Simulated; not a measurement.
# TiO2: band edges, effective masses and transport, part 3 of 4

How do electrons and holes move in TiO2? Find the band edges, their curvature and the transport coefficients against doping.

DFT PBEsol, scalar-relativistic, plane waves, PAW; PAW set soft_1.

So far, gap on the ground-state mesh (eV): step 2 (a first look on a coarse mesh) 2.50; step 3 (relaxing cell and atoms, k-mesh 4×8×6, smearing width 0.02 eV) 2.57. The relaxed cell has a, b, c = 9.389, 2.945, 4.899 Å (conventional setting).

**5. Bands over the whole zone**

A mesh of 6×14×10 points at fixed density shows where the extrema lie and feeds the interpolation.

The input, input.yaml:

```yaml
crystal:
  lattice:
    - [9.3887422199, 0.0, 0.0]
    - [0.0, 2.9454593365, 0.0]
    - [0.0, 0.0, 4.8992027628]
  atoms:
    - { symbol: Ti, position: [0.1368354903, 0.25, 0.9228663358] }
    - { symbol: Ti, position: [0.8631645097, 0.75, 0.0771336642] }
    - { symbol: Ti, position: [0.3631645097, 0.75, 0.4228663358] }
    - { symbol: Ti, position: [0.6368354903, 0.25, 0.5771336642] }
    - { symbol: O, position: [0.2662035836, 0.25, 0.6310322709] }
    - { symbol: O, position: [0.7337964164, 0.75, 0.3689677291] }
    - { symbol: O, position: [0.2337964164, 0.75, 0.1310322709] }
    - { symbol: O, position: [0.7662035836, 0.25, 0.8689677291] }
    - { symbol: O, position: [0.9720921057, 0.25, 0.2054918388] }
    - { symbol: O, position: [0.0279078943, 0.75, 0.7945081612] }
    - { symbol: O, position: [0.5279078943, 0.75, 0.7054918388] }
    - { symbol: O, position: [0.4720921057, 0.25, 0.2945081612] }
kpoints:
  mp_grid: { grid: [4, 8, 6] }
  band_path:
    path:
      - [[0.0, 0.0, 0.0], [0.5, 0.0, 0.0], [0.5, 0.5, 0.0], [0.0, 0.5, 0.0], [0.0, 0.0, 0.0], [0.0, 0.0, 0.5], [0.5, 0.0, 0.5], [0.5, 0.5, 0.5], [0.0, 0.5, 0.5], [0.0, 0.0, 0.5]]
      - [[0.5, 0.0, 0.0], [0.5, 0.0, 0.5]]
      - [[0.0, 0.5, 0.0], [0.0, 0.5, 0.5]]
      - [[0.5, 0.5, 0.0], [0.5, 0.5, 0.5]]
    npoints: 8
hamiltonian:
  xc: pbesol
  pseudopotentials: { kind: paw, paw: { folder: soft_1 }, xc_functional: pbe }
scf:
  occupations: { method: gaussian, width: 0.01 }
  n_extra_bands: 18
output:
  eigenvalues: true
  boltztrap: { nscf_kmesh: [6, 14, 10] }
basis:
  ecutwfc: 600.0
checkpoint:
  read: start.run
  write: ck
  compress: false
  write_wavefunctions: false
  write_every: 100000
```

Launch:

```
> dft run input.yaml --threads 4 --pin off --max-ram 16384MiB --backend cpu --events-out ev --progress --plain --runs-dir out
```

Numbers of over 12 decimals in the logs are rounded to 6 here.

What it wrote:

```text
Warning: checkpoint.read: basis.xc_grid differs: saved 2, current 1 (points along each axis for each point of the dense box; where the key is left out runs that use forces, runs that use the stress, dielectric runs by a finite field, finite-displacement phonons, runs of phonons.displacement_patterns under a GGA or a meta-GGA, phonons by method: dfpt, dielectric runs by the response, runs on support functions, runs on [...]
[...]
Crystal: 12 atoms, lattice volume = 135.483 Å³
Basis set: ecut = 600 eV, 4533 PW (Γ)
Bands: 66, of which v1, the nominal top of the filled ones, is band 48 counted from 1 (47 counted from 0)
Symmetry: 8 space group operations
[...]
k-points: 60 of 192
[...]
SCF iter   1: F=—  HF=-14398.888482 eV  |F-HF|=—  |Δ(HF+E_count)|=         —  Δρ=8.77e-7  dr2=6.94e-10  ethr=7.68e-8  ⟨swp⟩=4.0  Hψ=27351  notcnv=0
eigensolver tolerance schedule: the retry pair's looser diagonalisation over-reported the residual by 106186.77 of it (diagonalisation noise at an unbounded share of the residual, at the tolerance the schedule requests for it); recorded, not acted on — ethr = c·dr2/N_el stays at c = 1.0e-1
[...]
SCF iter   2: F=-14398.888482 eV  HF=-14398.888482 eV  |F-HF|=1.27e-9  |Δ(HF+E_count)|=   1.04e-7  Δρ=1.22e-6  dr2=1.73e-9  ethr=1.00e-12  ⟨swp⟩=6.0  Hψ=12628  notcnv=0
SCF 1 converged in 2 iterations: F = -14398.888482 eV  dr2 = 1.73e-9
[...]
NSCF: frozen V_eff on 100 k-points
[...]
SCF converged after 2 iterations
Free energy (F): -14398.888482 eV
[...]
Internal energy: -14398.888482 eV  (E = F + TS)
E sigma→0 (E₀):  -14398.888482 eV
Fermi energy:    8.459279 eV
[...]
--- Band table (eV; the first three rows and the last of 60) ---
  k-point 0: bands = [... 44 lower, 6.5733, 6.9827, 7.0851, 7.1733, 9.8915, 10.0011, 10.1928, 10.3402, ... 14 higher]
  k-point 1: bands = [... 44 lower, 6.5500, 6.8238, 6.9412, 7.0355, 9.9390, 10.0541, 10.2225, 10.3856, ... 14 higher]
  k-point 2: bands = [... 44 lower, 6.3484, 6.4925, 6.6670, 6.7992, 10.0469, 10.2001, 10.2610, 10.2753, ... 14 higher]
  k-point 59: bands = [... 44 lower, 6.4273, 6.4273, 6.4273, 6.4273, 10.2623, 10.2623, 10.2623, 10.2623, ... 14 higher]
```

It took 54 s on 4 threads of Arm Neoverse V2, shared host; peak memory 1.5 GiB; 3.6 min of CPU time.

This step gave:

```yaml
free_energy: -14398.8885 eV
```

The electronic bands at the labelled points (eV, zero at the Fermi level of the run; v1 is the highest filled band, c1 the lowest empty one):

| point | v4 | v3 | v2 | v1 | c1 | c2 | c3 | c4 |
| --- | --- | --- | --- | --- | --- | --- | --- | --- |
| Γ | -1.89 | -1.48 | -1.37 | -1.29 | 1.43 | 1.54 | 1.73 | 1.88 |
| halfway | -1.93 | -1.65 | -1.45 | -1.38 | 1.50 | 1.63 | 1.77 | 1.80 |
| X | -1.73 | -1.73 | -1.58 | -1.58 | 1.63 | 1.63 | 1.84 | 1.84 |
| halfway | -1.82 | -1.82 | -1.70 | -1.70 | 1.46 | 1.46 | 1.78 | 1.78 |
| S | -2.38 | -2.38 | -2.38 | -2.38 | 1.76 | 1.76 | 1.76 | 1.76 |
| halfway | -2.52 | -2.52 | -2.29 | -2.29 | 1.69 | 1.69 | 1.81 | 1.81 |
| Y | -2.61 | -2.61 | -2.26 | -2.26 | 1.66 | 1.66 | 1.83 | 1.83 |
| halfway | -2.10 | -1.85 | -1.76 | -1.49 | 1.29 | 1.65 | 1.78 | 2.00 |
| Γ | -1.89 | -1.48 | -1.37 | -1.29 | 1.43 | 1.54 | 1.73 | 1.88 |
| halfway | -1.94 | -1.90 | -1.59 | -1.57 | 1.53 | 1.66 | 1.79 | 1.87 |
| Z | -2.04 | -2.04 | -1.91 | -1.91 | 1.69 | 1.69 | 1.87 | 1.87 |
| halfway | -2.05 | -2.05 | -1.70 | -1.70 | 1.70 | 1.70 | 1.83 | 1.83 |
| U | -2.07 | -2.07 | -1.57 | -1.57 | 1.72 | 1.72 | 1.76 | 1.76 |
| halfway | -2.34 | -2.34 | -1.86 | -1.86 | 1.75 | 1.75 | 1.78 | 1.78 |
| R | -2.03 | -2.03 | -2.03 | -2.03 | 1.80 | 1.80 | 1.80 | 1.80 |
| halfway | -2.08 | -2.08 | -1.98 | -1.98 | 1.79 | 1.79 | 1.81 | 1.81 |
| T | -2.09 | -2.09 | -1.96 | -1.96 | 1.78 | 1.78 | 1.81 | 1.81 |
| halfway | -2.33 | -2.33 | -1.90 | -1.90 | 1.68 | 1.68 | 1.90 | 1.90 |
| Z | -2.04 | -2.04 | -1.91 | -1.91 | 1.69 | 1.69 | 1.87 | 1.87 |
| jump to X | -1.73 | -1.73 | -1.58 | -1.58 | 1.63 | 1.63 | 1.84 | 1.84 |
| halfway | -2.06 | -2.06 | -1.55 | -1.55 | 1.68 | 1.68 | 1.84 | 1.84 |
| U | -2.07 | -2.07 | -1.57 | -1.57 | 1.72 | 1.72 | 1.76 | 1.76 |
| jump to Y | -2.61 | -2.61 | -2.26 | -2.26 | 1.66 | 1.66 | 1.83 | 1.83 |
| halfway | -2.30 | -2.30 | -2.12 | -2.12 | 1.72 | 1.72 | 1.81 | 1.81 |
| T | -2.09 | -2.09 | -1.96 | -1.96 | 1.78 | 1.78 | 1.81 | 1.81 |
| jump to S | -2.38 | -2.38 | -2.38 | -2.38 | 1.76 | 1.76 | 1.76 | 1.76 |

On this path the gap is indirect, 2.57 eV, with the valence top between Y and Γ and the conduction bottom between Y and Γ. The least direct gap is 2.69 eV.

**6. Search between mesh points**

An extremum need not lie on a mesh point. Small steps around each candidate give slope and curvature, and a Newton step moves towards the true extremum.

input.yaml, the sections that differ from step 5:

```yaml
kpoints:
  mp_grid: { grid: [4, 8, 6] }
output:
  eigenvalues: true
  eigenstates:
    kpoints:
      - [0.0, 0.285714286, 0.0]
      - [0.083333333, 0.285714286, 0.0]
      - [0.0, 0.311857824, 0.0]
      - [0.0, 0.285714286, 0.043484727]
      - [0.058925565, 0.304200559, 0.0]
      - [0.058925565, 0.267228012, 0.0]
      - [0.058925565, 0.285714286, 0.030748346]
      - [0.058925565, 0.285714286, -0.030748346]
      [... 49 more points cut here ...]
# crystal, hamiltonian, scf, basis, checkpoint: as in step 5
```

What it wrote:

```text
[...]
Crystal: 12 atoms, lattice volume = 135.483 Å³
Basis set: ecut = 600 eV, 4533 PW (Γ)
Bands: 66, of which v1, the nominal top of the filled ones, is band 48 counted from 1 (47 counted from 0)
Symmetry: 8 space group operations
[...]
k-points: 60 of 192
[...]
SCF iter   2: F=-14398.888482 eV  HF=-14398.888482 eV  |F-HF|=1.27e-9  |Δ(HF+E_count)|=   1.04e-7  Δρ=1.22e-6  dr2=1.73e-9  ethr=1.00e-12  ⟨swp⟩=6.0  Hψ=12628  notcnv=0
SCF 1 converged in 2 iterations: F = -14398.888482 eV  dr2 = 1.73e-9
[...]
SCF converged after 2 iterations
Free energy (F): -14398.888482 eV
[...]
Internal energy: -14398.888482 eV  (E = F + TS)
E sigma→0 (E₀):  -14398.888482 eV
Fermi energy:    8.459279 eV
[...]
--- Band table (eV; the first three rows and the last of 60) ---
  k-point 0: bands = [... 44 lower, 6.5733, 6.9827, 7.0851, 7.1733, 9.8915, 10.0011, 10.1928, 10.3402, ... 14 higher]
  k-point 1: bands = [... 44 lower, 6.5500, 6.8238, 6.9412, 7.0355, 9.9390, 10.0541, 10.2225, 10.3856, ... 14 higher]
  k-point 2: bands = [... 44 lower, 6.3484, 6.4925, 6.6670, 6.7992, 10.0469, 10.2001, 10.2610, 10.2753, ... 14 higher]
  k-point 59: bands = [... 44 lower, 6.4273, 6.4273, 6.4273, 6.4273, 10.2623, 10.2623, 10.2623, 10.2623, ... 14 higher]
```

The job ended after 21 s (4 threads; peak memory 1 GiB).

**7. Search between mesh points**

input.yaml, as its differences from that of step 6:

```diff
@@ -30,10 +30,10 @@
     kpoints:
-      - [0.0, 0.285714286, 0.0]
-      - [0.083333333, 0.285714286, 0.0]
-      - [0.0, 0.311857824, 0.0]
-      - [0.0, 0.285714286, 0.043484727]
-      - [0.058925565, 0.304200559, 0.0]
-      - [0.058925565, 0.267228012, 0.0]
-      - [0.058925565, 0.285714286, 0.030748346]
-      - [0.058925565, 0.285714286, -0.030748346]
+      - [0.0, 0.258312775, 0.0]
+      - [0.027777778, 0.258312775, 0.0]
+      - [0.0, 0.267027288, 0.0]
+      - [0.0, 0.258312775, 0.014494909]
+      - [0.019641855, 0.264474866, 0.0]
+      - [0.019641855, 0.252150684, 0.0]
+      - [0.019641855, 0.258312775, 0.010249449]
+      - [0.019641855, 0.258312775, -0.010249449]
       [... 49 more points cut here ...]
```

What it wrote:

```text
[...]
Crystal: 12 atoms, lattice volume = 135.483 Å³
Basis set: ecut = 600 eV, 4533 PW (Γ)
Bands: 66, of which v1, the nominal top of the filled ones, is band 48 counted from 1 (47 counted from 0)
Symmetry: 8 space group operations
[...]
k-points: 60 of 192
[...]
--- Band table (eV; the first three rows and the last of 60) ---
  k-point 0: bands = [... 44 lower, 6.5733, 6.9827, 7.0851, 7.1733, 9.8915, 10.0011, 10.1928, 10.3402, ... 14 higher]
  k-point 1: bands = [... 44 lower, 6.5500, 6.8238, 6.9412, 7.0355, 9.9390, 10.0541, 10.2225, 10.3856, ... 14 higher]
  k-point 2: bands = [... 44 lower, 6.3484, 6.4925, 6.6670, 6.7992, 10.0469, 10.2001, 10.2610, 10.2753, ... 14 higher]
  k-point 59: bands = [... 44 lower, 6.4273, 6.4273, 6.4273, 6.4273, 10.2623, 10.2623, 10.2623, 10.2623, ... 14 higher]
[key lines of the parts left out:]
SCF converged after 2 iterations
Free energy (F): -14398.888482 eV
Fermi energy:    8.459279 eV
```

It took 22 s on 4 threads; peak memory 1 GiB.

**8. Effective masses**

The curvature is taken from levels at small steps around each extremum, in 13 directions and at two step lengths.

input.yaml, as its differences from that of step 7:

```diff
@@ -30,11 +30,11 @@
     kpoints:
-      - [0.0, 0.258312775, 0.0]
-      - [0.027777778, 0.258312775, 0.0]
-      - [0.0, 0.267027288, 0.0]
-      - [0.0, 0.258312775, 0.014494909]
-      - [0.019641855, 0.264474866, 0.0]
-      - [0.019641855, 0.252150684, 0.0]
-      - [0.019641855, 0.258312775, 0.010249449]
-      - [0.019641855, 0.258312775, -0.010249449]
-      [... 49 more points cut here ...]
+      - [0.0, 0.258478368, 0.0]
+      - [0.011954118, 0.258478368, 0.0]
+      - [0.0, 0.262228643, 0.0]
+      - [0.0, 0.258478368, 0.006237859]
+      - [0.008452838, 0.261130213, 0.0]
+      - [0.008452838, 0.255826523, 0.0]
+      - [0.008452838, 0.258478368, 0.004410832]
+      - [0.008452838, 0.258478368, -0.004410832]
+      [... 151 more points cut here ...]
 basis:
```

What it wrote:

```text
[...]
Crystal: 12 atoms, lattice volume = 135.483 Å³
Basis set: ecut = 600 eV, 4533 PW (Γ)
Bands: 66, of which v1, the nominal top of the filled ones, is band 48 counted from 1 (47 counted from 0)
Symmetry: 8 space group operations
[...]
k-points: 60 of 192
[...]
SCF iter   2: F=-14398.888482 eV  HF=-14398.888482 eV  |F-HF|=1.27e-9  |Δ(HF+E_count)|=   1.04e-7  Δρ=1.22e-6  dr2=1.73e-9  ethr=1.00e-12  ⟨swp⟩=6.0  Hψ=12628  notcnv=0
SCF 1 converged in 2 iterations: F = -14398.888482 eV  dr2 = 1.73e-9
[...]
SCF converged after 2 iterations
Free energy (F): -14398.888482 eV
[...]
Internal energy: -14398.888482 eV  (E = F + TS)
E sigma→0 (E₀):  -14398.888482 eV
Fermi energy:    8.459279 eV
[...]
--- Band table (eV; the first three rows and the last of 60) ---
  k-point 0: bands = [... 44 lower, 6.5733, 6.9827, 7.0851, 7.1733, 9.8915, 10.0011, 10.1928, 10.3402, ... 14 higher]
  k-point 1: bands = [... 44 lower, 6.5500, 6.8238, 6.9412, 7.0355, 9.9390, 10.0541, 10.2225, 10.3856, ... 14 higher]
  k-point 2: bands = [... 44 lower, 6.3484, 6.4925, 6.6670, 6.7992, 10.0469, 10.2001, 10.2610, 10.2753, ... 14 higher]
  k-point 59: bands = [... 44 lower, 6.4273, 6.4273, 6.4273, 6.4273, 10.2623, 10.2623, 10.2623, 10.2623, ... 14 higher]
```

The job ended after 39 s (4 threads; peak memory 1.4 GiB; 2.6 min of CPU time).

Numbers from this step:

* gap: 2.567 eV
* least direct gap at the extrema: 2.710 eV

Principal masses from central differences at 0.008 and 0.03 1/Å; none where several bands meet, where no mass tensor could be fitted or where the gap at the point is too small for a parabola. Band extrema:

| band | point | k1 | k2 | k3 | valleys in the zone | degeneracy | E - E_VBM (eV) | direct gap there (eV) | m1 (m_e) | m2 (m_e) | m3 (m_e) | DOS mass of one valley (m_e) | conductivity mass (m_e) | non-parabolicity (1/eV) |
| --- | --- | --- | --- | --- | --- | --- | --- | --- | --- | --- | --- | --- | --- | --- |
| conduction | Γ-Y 0.52 | 0 | 0.2585 | 0 | 2 | 1 | 2.567 | 2.809 | 1.4 | 2.5 | 7.58 | 2.98 | 2.41 | - |
| conduction | Γ-Y 0.15 | 0 | 0.077 | 0 | 2 | 1 | 2.709 | 2.71 | 1.97 | 3.91 | 5.44 | 3.47 | 3.16 | - |
| valence | Γ-Y 0.18 | 0 | 0.0886 | 0 | 2 | 1 | 0 | 2.71 | 1.16 | 1.44 | 8.29 | 2.4 | 1.79 | - |

Cartesian directions of the cell. Directional masses, by row:

| band | point | branch from the edge | offset from the edge (eV) | m along 100 (m_e) | m along 010 (m_e) | m along 001 (m_e) | m along 110 (m_e) | m along 101 (m_e) | m along 011 (m_e) | m along 111 (m_e) |
| --- | --- | --- | --- | --- | --- | --- | --- | --- | --- | --- |
| conduction | Γ-Y 0.52 | 1 | 0 | 2.5 | 1.4 | 7.57 | 1.8 | 3.76 | 2.37 | 2.41 |
| conduction | Γ-Y 0.15 | 1 | 0 | 1.97 | 5.43 | 3.9 | 2.89 | 2.62 | 4.56 | 3.16 |
| valence | Γ-Y 0.18 | 1 | 0 | 1.16 | 8.34 | 1.44 | 2.03 | 1.29 | 2.45 | 1.8 |
| valence | Γ-Y 0.18 | 2 | 0.1017 | 1.59 | 1.63 | 0.657 | 1.61 | 0.926 | 0.938 | 1.08 |

Band alignment, in eV, zero at the valence-band maximum:

|  | energy (eV) |
| --- | --- |
| conduction Γ-Y 0.52 | 2.57 |
| conduction Γ-Y 0.15 | 2.71 |
| valence Γ-Y 0.18 | 0.00 |
| valence Γ-Y 0.18 | -0.10 |

The refined gap is 2.567 eV, 4 meV under the value on the ground-state mesh, which misses an extremum.

(Part 3 of 4 ends here.)

[Launcher and loader lines and one remark on files are left out of these logs.]

[Logs are printed without paths, hosts, clocks, repeated set-up lines and the standing remarks that a program may print on its own settings, such as how far it seeks lower states.]

[Hosts, paths, dates, database ids (printed as entryN), source tags and the programs' standing remarks are cut or masked in the printed files.]
